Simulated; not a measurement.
# Charge state +1 of Na_Zn in ZnS (F-43m), part 2 of 2

Aim: the structure, spin and electronic states of Na_Zn in ZnS (F-43m) with charge +1. The model is a cell of 54 host atoms with 1 Zn taken out and 1 Na put in.

Plane-wave PAW DFT, r2SCAN; relaxation and single points of a defect supercell at fixed charge in a uniform background.

So far: The structure; Relaxing the atoms, r2SCAN.

## 3. Single point

Level of this step: plane-wave PAW DFT, r2SCAN; single point of a charged defect supercell on the structure relaxed with r2SCAN; PAW set soft_1.

The relaxed structure is kept and the sampling changed to a 2×2×2 shifted mesh. This run also reports how far each state near the gap is spread.

The sampling is now a 2×2×2 shifted mesh.

File qp1.point/input.yaml:

```yaml
crystal:
  checkpoint: "../qp1.relax_smeared.run"
  host: checkpoint
total_charge: 1
basis:
  ecutwfc: 500
  xc_grid: 2
hamiltonian:
  xc: r2scan
  pseudopotentials: { kind: paw, paw: { folder: soft_1 } }
kpoints:
  mp_grid: { grid: [2, 2, 2], shift: [0.5, 0.5, 0.5] }
scf:
  occupations: { method: fermi_dirac, width: 0.01 }
  max_iter: 60
output:
  forces: true
  eigenvalues: true
  charged_corrections:
    epsilon: 6.09
    static_epsilon: 9.21
    defect_position: [0.666667, 0.333333, 0.666667]
  eigenstates: { localisation: true }
  populations: true
  band_densities: [{ bands: [v1, v1] }, { bands: [c1, c1] }]
  write_density: true
  write_potential: true
  volumetric_format: npy
  elf: true
checkpoint:
  read: "../qp1.relax_smeared.run"
  write: "../qp1.point.run"
  compress: false
  write_wavefunctions: false
  write_every: 100000
```

Launch:

```sh
> dft run input.yaml --threads 4 --pin off --max-ram 15073MiB --backend cpu --events-out ev --progress --plain --runs-dir out
```

Numbers of over 12 decimals in the logs are rounded to 6 here.

The log of the run:

```text
[...]
crystal.checkpoint: the structure is that of <dir>, a `relax` run, at its step 5: its result, under r2scan at a charge of 1 e; 54 atoms read, 0 with a starting moment; crystal.structure_sha256 for this input is
[...]
Crystal: 54 atoms, lattice volume = 1057.178 Å³
Basis set: ecut = 500 eV, 26813 PW (Γ), exchange–correlation on 180×180×180 points (8 copies of the dense FFT grid, shifted against one another)
Bands: 295, of which v1, the nominal top of the filled ones, is band 241 counted from 1 (240 counted from 0)
Symmetry: 1 space group operations
[...]
k-points: 4 of 8 (time reversal used)
[...]
SCF iter  18: F=-112469.964483 eV  HF=-112469.964483 eV  |F-HF|=3.73e-8  |Δ(HF+E_count)|=   1.65e-8  Δρ=1.25e-6  dr2=4.38e-8  dr2_τ=2.18e-10  ethr=2.07e-11  ⟨swp⟩=17.2  Hψ=10022  notcnv=0
SCF 1 converged in 18 iterations: F = -112469.964483 eV  dr2 = 4.38e-8
[...]
SCF converged after 18 iterations
Free energy (F): -112469.964483 eV
[...]
Internal energy: -112469.951333 eV  (E = F + TS)
E sigma→0 (E₀):  -112469.957908 eV
Entropy (-TS):   -0.013149 eV (-0.244 meV/atom)
Fermi energy:    5.318453 eV
[...]
--- Forces (eV/Å), atoms counted from 1 ---
  atom   1  Zn     0.02310849     0.01478857     0.02348084
  atom   2  S     -0.02032821     0.01805731    -0.02802629
  [... 19 atoms left out ...]
  atom  22  S      0.03544944     0.03954903     0.02832553
  [... 1 atom left out ...]
  atom  24  S     -0.02277984    -0.02567687    -0.01112540
  atom  25  Zn     0.01790967    -0.03385657     0.03586456
  [... 2 atoms left out ...]
  atom  28  S     -0.02569371    -0.00620094    -0.03016444
  atom  29  Zn     0.05473222     0.01472188     0.01592271
  [... 10 atoms left out ...]
  atom  40  S     -0.00500690    -0.02552675    -0.02889638
  atom  41  Zn     0.01358383     0.05546080     0.01627987
  [... 1 atom left out ...]
  atom  43  Zn     0.02115897     0.01928521     0.06668480
  [... 1 atom left out ...]
  atom  45  Zn     0.01143064     0.01310988     0.06481170
  [... 1 atom left out ...]
  atom  47  Na    -0.00232626    -0.00064366     0.00160734
  [... 7 atoms left out ...]
  max |Σ_I F_I| component: 4.00e-3 eV/Å
--- Charged-cell corrections in eV (Makov–Payne, q = +1.000 e, ε = 6.090 of the electrons, 9.210 with the ions) ---
[...]
E_corr1          = +0.335193  (monopole, q²α_M/2εL)
  F Makov-Payne    = n/a  (the rows are of the electrons' constant alone; dft place-levels tells what screens the charge)
[...]
--- Band table (eV) ---
[...]
[... further k-points left out ...]
--- Löwdin populations: 54 sites ---
  site symbol       q [e]
     0     Zn     10.6704
     1      S      7.0654
  [... 19 atoms left out ...]
    21      S      7.0981
  [... 1 atom left out ...]
    23      S      7.0623
    24     Zn     10.6605
  [... 2 atoms left out ...]
    27      S      7.0619
    28     Zn     10.6623
  [... 10 atoms left out ...]
    39      S      7.0617
    40     Zn     10.6623
  [... 1 atom left out ...]
    42     Zn     10.6613
  [... 1 atom left out ...]
    44     Zn     10.6622
  [... 1 atom left out ...]
    46     Na      8.3955
  [... 7 atoms left out ...]
  spilling = 0.010183 (of n_electrons = 482.000000)
--- Band densities, each state counted as filled ---
  window                                       electrons  max residual (eV)  cut levels
  bands: [v1, v1]                               2.000000             5.4e-5           1
  bands: [c1, c1]                               2.000000             5.4e-5           1
```

The job ended after 4.6 min (4 threads of Arm Neoverse V1, shared host; peak memory 7.1 GiB).

Under r2SCAN at a 2×2×2 shifted mesh the largest force component on this structure is 0.07 eV/Å.

From eigenstates.tsv, first k-point; energies on the run's zero. The participation number counts the atoms that a state is spread over, of 54; bands count from 0.

| spin | band | energy (eV) | occupation | participation | largest share on | share |
| --- | --- | --- | --- | --- | --- | --- |
| both | 234 | 4.816 | 2.00 | 33.0 | S24 | 0.05 |
| both | 235 | 4.901 | 2.00 | 29.6 | S46 | 0.07 |
| both | 236 | 4.902 | 2.00 | 29.6 | S22 | 0.06 |
| both | 237 | 5.104 | 2.00 | 23.1 | S24 | 0.14 |
| both | 238 | 5.105 | 2.00 | 23.1 | S40 | 0.13 |
| both | 239 | 5.134 | 2.00 | 8.4 | S22 | 0.31 |
| both | 240 | 5.459 | 0.00 | 32.4 | S24 | 0.09 |
| both | 241 | 5.460 | 0.00 | 32.3 | S40 | 0.08 |
| both | 242 | 8.699 | 0.00 | 51.1 | Zn1 | 0.03 |
| both | 243 | 9.415 | 0.00 | 46.1 | Zn19 | 0.03 |
| both | 244 | 9.584 | 0.00 | 39.3 | Zn21 | 0.07 |

Löwdin populations of the atoms near the centre, and their excess over far atoms of the same element, which can also hold differences between inequivalent host sites (the log counts sites from 0):

| atom | distance from the centre (Å) | electrons | excess |
| --- | --- | --- | --- |
| Na47 | 0.05 | 8.396 | - |
| S22 | 2.50 | 7.098 | 0.010 |
| S24 | 2.57 | 7.062 | -0.026 |
| S28 | 2.58 | 7.062 | -0.026 |
| S40 | 2.59 | 7.062 | -0.026 |
| Zn29 | 3.81 | 10.662 | -0.007 |
| Zn41 | 3.82 | 10.662 | -0.007 |
| Zn45 | 3.82 | 10.662 | -0.007 |

ELF in the ac plane at fractional y = 0.333, through the centre, with atoms of Zn and Na within 0.45 Å of it. It is the smooth field of the valence electrons, not physical close to the nuclei.

Ten even steps from '_' (0.00) to '@' (0.85), each cell a mean:
```
____..::**%%%%##--..______..==%%%%%%**--..______..++%%%%##==..__
......::##@@@@@@%%==........--%%@@@@@@##--......::++@@@@@@@@**::
--....::**@@@@@@@@%%++::....--##@@@@@@@@##==::..::++%%@@@@@@@@##
++::....--##@@@@@@@@##==......==%%@@@@@@%%**::....::**%%@@@@@@%%
++::______--++##%%##**==..____..--++**++++==::______::++##%%%%##
::..________..::::::::::..______________..____________..::::::::
..................____..........______==**++--______..........__
____..::==++==::..________..::==++--__==**--++==__..====--..____
____..::**%%%%##--..______..--##%%%%++..==++++**....##%%##==::__
......::**@@@@@@%%==........==%%@@@@@@##::::====....%%@@@@%%**--
==::..::++@@@@@@@@%%++::....==%%@@@@@@@@%%--______::%%@@@@@@@@##
**--....--##@@@@@@@@##==....::**%%@@@@@@@@##--____..**%%@@@@@@%%
**==..____::++######**==..____::++########++--..____..==**######
--::..______..::::::::::..______..::::::::::::..______..::::::::
..................____..................____..................__
____..::==++==::..________..--==++--::..______....--++==--..____
____..::**%%%%##--..______..--##%%%%++::________..++%%%%##==..__
......::**@@@@@@%%++::......--%%@@@@@@##--......::++@@@@@@@@**::
--....::**@@@@@@@@%%++::....--##@@@@@@@@%%==::....==%%@@@@@@@@##
++::....--##@@@@@@@@##==......==##@@@@@@%%**--....::**%%@@@@@@%%
++::______--++######**--..____..--**######++--..____::++########
::..________..::::::::::..______....::::::::::..______..::::::::
..................____......::::::......____................____
____..::==++==::..______..::==****==::..______....--++==--..____
```
Columns run along a (11.4 Å), rows up along c (11.4 Å). Atoms in or near the plane, at fractional coordinates: Zn at (0.00, 0.00), Zn at (0.00, 0.33), Zn at (0.00, 0.67), Zn at (0.33, 0.00), Zn at (0.33, 0.33), Zn at (0.33, 0.66), Zn at (0.67, 0.00), Zn at (0.67, 0.33), Na at (0.67, 0.67).

Valence density in the ac plane at fractional y = 0.333, through the centre, with atoms of Zn and Na within 0.45 Å of it. It is the smooth field of the valence electrons, not physical close to the nuclei.

Ten steps, logarithmic in the rise over the least value, from '_' (0 e/Å³) to '@' (30 e/Å³), each cell a mean:
```
%%##--............--##%%++::..........::==%%##==::..........::**
----::....::::::::..::----::....::::::....::--::....::::::::..::
......__..::::::::........____....::::::....______....::::::::..
__________....::::::..__________..........____________..::::::..
______________........__________________________________........
..____________..........________________..________________......
==::__________..::==++--..____________::++++::____________..--++
@@**::..______..::**@@%%==..__________--##%%##--__________..==%%
%%##--............--##%%**::........__..==####++..____......::**
----::....::::::::..::----::....::::....__::--::____....::::..::
............::::::::............::::::....____________..::::::..
..________....::::::..__________..::::::..____________....::::..
..____________........____________........______________........
..____________....::....____________....::..______________......
==::__________..::==++--..__________..--++++::..__________..--++
@@**::..______..::**@@%%++..________..--##@@##--..________..==%%
@@##--............--##%%**::..........::++%%%%==::..........::**
----::....::::::::..::----::....::::::::..::--::....::::::::..::
..........::::::::........__....::::::::........__....::::::::..
__________....::::::..__________..::::::....__________..::::::..
______________........____________..........____________........
..____________....::....____________....::..______________......
==::__________..::++**--..__________..--++++--..__________::==++
@@**::..______..::**@@%%==............--##@@##--..________::++@@
```
Columns run along a (11.4 Å), rows up along c (11.4 Å). Atoms in or near the plane, at fractional coordinates: Zn at (0.00, 0.00), Zn at (0.00, 0.33), Zn at (0.00, 0.67), Zn at (0.33, 0.00), Zn at (0.33, 0.33), Zn at (0.33, 0.66), Zn at (0.67, 0.00), Zn at (0.67, 0.33), Na at (0.67, 0.67).

Electrostatic potential energy in the ac plane at fractional y = 0.333, through the centre, with atoms of Zn and Na within 0.45 Å of it. With pseudopotentials it is smooth inside the atoms' cores, unlike the true potential.

Ten even steps from '0' (-60 eV) to '9' (10 eV), each cell a mean:
```
01489999851026999997410379999962
54689878887557998789865689987897
99999876799999999888999999986789
99999998889999999999999999998789
99999999999999999999999999999999
89999999888999999999899999999888
47999998633589999997447999999743
02699999620048999997101699999830
01489999851026999999610489999972
54689878887557998899987799998898
99999976789999998789999999998789
99999998889999999888999999999889
99999999999999999999999999999999
99999999878999999998889999999988
47999998633589999985236899999743
02799999620048999984001589999730
01489999851026999997300379999962
54689878887557998788865589987897
98999976799999998768999999986789
99999998889999999888999999998789
99999999999999999999999999999999
99999999878999999998789999999888
47999998532589999984236899999742
02799999610048999984001589999730
```
Columns run along a (11.4 Å; values clipped at the 3rd and 97th percentile), rows up along c (11.4 Å). Atoms in or near the plane, at fractional coordinates: Zn at (0.00, 0.00), Zn at (0.00, 0.33), Zn at (0.00, 0.67), Zn at (0.33, 0.00), Zn at (0.33, 0.33), Zn at (0.33, 0.66), Zn at (0.67, 0.00), Zn at (0.67, 0.33), Na at (0.67, 0.67).

From the caveats of place-levels on the r2SCAN run of this state at a 2×2×2 shifted mesh, each cut to its opening words:

- charge +1: how wide its charge is, is not read beside other atoms or cores, and a band state would take no correction
- charge +1: a band-filling correction moves a carrier to the host's band edge, which changes its energy by -0.148 eV

## 4. What came out

```json
{"charge": "+1", "total moment": "none, the run has no spin polarisation", "energy gained in the first finished relaxation of this state as set up": "1.51 eV, from the randomly displaced start", "largest displacement from the ideal sites": "0.25 Å", "neighbours of Na47": "S 2.55, S 2.56, S 2.56, S 2.56, Zn 3.79, Zn 3.79, Zn 3.79, Zn 3.83, Zn 3.83, Zn 3.83, Zn 3.84, Zn 3.84, Zn 3.84 Å", "move of Na47 off its site": "0.05 Å", "states at the filling edge": "filled in part"}
```

What this shows: At charge +1 the cell relaxes by 1.51 eV from its start (a figure that depends in part on that start) in its first finished relaxation; after the last one (r2SCAN) atoms stand up to 0.25 Å from the ideal sites. place-levels (r2SCAN) holds charge +1 at 0 μB (lowest) and 2 μB (0.07 eV over the lowest), and puts (+1/0) at 0.00 eV (with band filling) above the valence top, with a gap of 2.70 eV. The energy fell by 1.506 eV from the randomly displaced start; against the sites as typed, S40 ends farthest off, by 0.25 Å, once the mean shift is taken out. Against a neutral run at the same places, place-levels reads the difference in charge as wide (3.03 Å where it is widest against the cell, wide from 1.62 Å); the carrier so read can be that of either run. Under r2SCAN at a 2×2×2 shifted mesh, some levels at the filling edge are filled in part, under a smearing of 0.01 eV. Under r2SCAN at a 2×2×2 shifted mesh, the place-levels run that reads this state adds a band-filling term of -0.15 eV, which it does where it finds carriers beyond a band edge of the host. Fixed occupations did not converge here, and a width of 0.01 eV did. Limits: r2SCAN makes the gap too small and tends to spread out bound carriers.

[Logs are printed without paths, hosts, clocks, repeated set-up lines and the standing remarks that a program may print on its own settings, such as how far it seeks lower states.]

[Hosts, paths, dates, database ids (printed as entryN), source tags and the programs' standing remarks are cut or masked in the printed files.]

[A defect's name tells the site on which it was built; relaxed atoms can leave that site.]

[For some hosts the program warned that the k-mesh of the response run may be too coarse for force constants and the static dielectric constant; such warnings are not shown here.]
